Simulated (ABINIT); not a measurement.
BaTe (Fm-3m), treated twice.

The database entry behind the starting cell differs from later determinations by our own check (about 0.2 % short), so it need not match the best structure at ambient conditions.

The structure is cubic, space group Fm-3m (No. 225). The conventional cell has a = 6.986 Å, b = 6.986 Å, c = 6.986 Å, α = 90.00°, β = 90.00°, γ = 90.00°. Nearest to Ba lie 6 Te at 3.49 Å. Te has 6 Ba at 3.49 Å nearest. Farther neighbours and most contacts between anions are not listed.

```cif
data_structure
_symmetry_space_group_name_H-M 'P 1'
_symmetry_Int_Tables_number 1
_cell_length_a 4.9398
_cell_length_b 4.9398
_cell_length_c 4.9398
_cell_angle_alpha 60.000
_cell_angle_beta 60.000
_cell_angle_gamma 60.000
_cell_volume 85.24
loop_
_atom_site_label
_atom_site_type_symbol
_atom_site_fract_x
_atom_site_fract_y
_atom_site_fract_z
_atom_site_occupancy
Ba1 Ba 0.00000 0.00000 0.00000 1
Te2 Te 0.50000 0.50000 0.50000 1
```

The cell and positions come from the Crystallography Open Database and are kept as given unless a step says otherwise. Spin-orbit coupling is left out unless a run names it.

The first (ABINIT, G0W0 on PBE, norm-conserving files, 2×2×2 mesh, 73 bands, screening to 106.1 eV, Godby-Needs plasmon pole) moved the gap on the mesh from 1.59 eV to 2.08 eV.

What gap does the second give (ABINIT, evGW on PBE, norm-conserving files, 2×2×2 mesh, 73 bands, screening to 106.1 eV, Godby-Needs plasmon pole, carried to self-consistency)?

2.30 eV, that is +0.22 eV from the first. Updating W too weakens the screening and widens the gap further.

The 2×2×2 mesh is coarse for this cell, which bears on the long-range parts of exchange and screening.

In the updated screening the q = 0 part is built from Kohn-Sham bands under a rigid shift, the other q from the quasiparticle levels.

Measured cost of this study's runs, whether or not they are used above (ABINIT, PBE, BaTe, 2 atoms, cutoff 39 Ha), all on 4 MPI ranks of Arm Neoverse V1, shared host:

| run | k-mesh | bands | screening cutoff | frequencies | runs | wall time |
| --- | --- | --- | --- | --- | --- | --- |
| SCF | 6×6×6 | – | – | – | 1 | 37 s |
| states at fixed density | 2×2×2 | 79 | – | – | 1 | 20 s |
| screening | 2×2×2 | 73 | 3.9 Ha | plasmon pole | 1 | 7.9 s |
| G0W0 self-energy | 2×2×2 | 73 | 3.9 Ha | plasmon pole | 1 | 5.5 s |
| screening, one cycle | 2×2×2 | 73 | 3.9 Ha | plasmon pole | 6 | 4.7 to 6.6 s each |
| evGW self-energy, one cycle | 2×2×2 | 73 | 3.9 Ha | plasmon pole | 3 | 8.7 to 8.8 s each |

Each time is that of one step. Some steps read the files of earlier runs, which need not all be listed here.

[Paths, hosts, dates, memory and timing lines, banners, echoed tables and standing remarks are left out of the program output.]

[Logs are printed without paths, hosts, clocks, repeated set-up lines and the standing remarks that a program may print on its own settings, such as how far it seeks lower states.]

[Runs of the session that timed out or met a known fault of the program may be left out.]

[Hosts, paths, dates, database ids (printed as entryN), source tags and the programs' standing remarks are cut or masked in the printed files.]

[G0W0 gaps are taken among the corrected bands and points alone; a level outside them can change the order at an edge.]

[Where the unnamed code stands beside ABINIT at settings called matched, ABINIT's density can come from a denser mesh and the files from another edition; pairs whose starting gaps differed by over 0.03 eV were left out, so agreement reads better than it is.]
